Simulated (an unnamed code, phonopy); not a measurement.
# CaSe: zero-point energy against volume, fitted and tested on a withheld row

The database entry behind the starting cell differs from later determinations by our own check (0.1 to 0.3 % short, probably kX units), so it need not match the best structure at ambient conditions.

System: CaSe, 1 Ca and 1 Se in the cell, space group Fm-3m. From the study “CaSe (Fm-3m): phonons against volume”.

Method: DFT LDA, scalar-relativistic, plane waves, PAW (unnamed code). Settings shared by all rows: cutoff 420 eV.

Results; the value marked ? is withheld:

```csv
volume (Å³/atom),zero-point energy (meV/atom)
23.551,30.638
23.915,29.924
24.279,29.225
24.644,?
25.008,27.874
25.493,27.005
```

Q: Fit the rows given and predict the zero-point energy at volume = 24.644 Å³/atom.

**Law.** The zero-point energy is half the sum of ħω, so with a mean Grüneisen parameter its logarithm is a straight line in u = ln(V/24.644). In symbols, ln E_zp = c0 + c1 u, with zero-point energy in meV/atom.

**Fit.** Least squares on 5 rows: the means are -0.0083566 for u and 3.36392 for ln E_zp; the sums about the means are Sxx = 0.00419532 and Sxy = -0.00668509. So c1 = Sxy/Sxx = -1.59346 and c0 = 3.36392 − c1 × (-0.0083566) = 3.3506.

```csv
volume (Å³/atom),u,ln E_zp,computed,fit,computed − fit
23.551,-0.045365,3.4222,30.638,30.6578,-0.0198
23.915,-0.030028,3.3987,29.924,29.9176,0.0064
24.279,-0.014922,3.3750,29.225,29.2061,0.0189
25.008,0.014662,3.3277,27.874,27.8612,0.0128
25.493,0.03387,3.2960,27.005,27.0214,-0.0164
```

The slope gives a mean γ = −c1 = 1.59, weighted by frequency.

**Prediction.** At volume = 24.644 Å³/atom, u = 0, the fit gives ln E_zp = 3.3506, so the law predicts 28.5198 meV/atom. The computed value is 28.542 meV/atom, 0.0222 above the prediction (0.1 % of it). The row lies between fitted rows, so this is an interpolation.

Wall times in the study that this comes from, which may hold more runs than are used here (unnamed code, LDA, CaSe, 2 atoms, cutoff 420 eV), all on 4 threads of Arm Neoverse V2, shared host:

| run | k-mesh | q-mesh | runs | wall time |
| --- | --- | --- | --- | --- |
| SCF | 6×6×6 | – | 1 | 3.3 s |
| cell relaxation | 8×8×8 | – | 2 | 1 to 2.2 s each |
| DFPT phonons | 8×8×8 | 4×4×4 | 6 | 1.7 to 1.8 min each |
| SCF | 8×8×8 | – | 5 | 0.43 to 0.46 s each |

[Logs are printed without paths, hosts, clocks, repeated set-up lines and the standing remarks that a program may print on its own settings, such as how far it seeks lower states.]

[Hosts, paths, dates, database ids (printed as entryN), source tags and the programs' standing remarks are cut or masked in the printed files.]

[A step with changed settings may run another functional than the one named; its input shows which.]
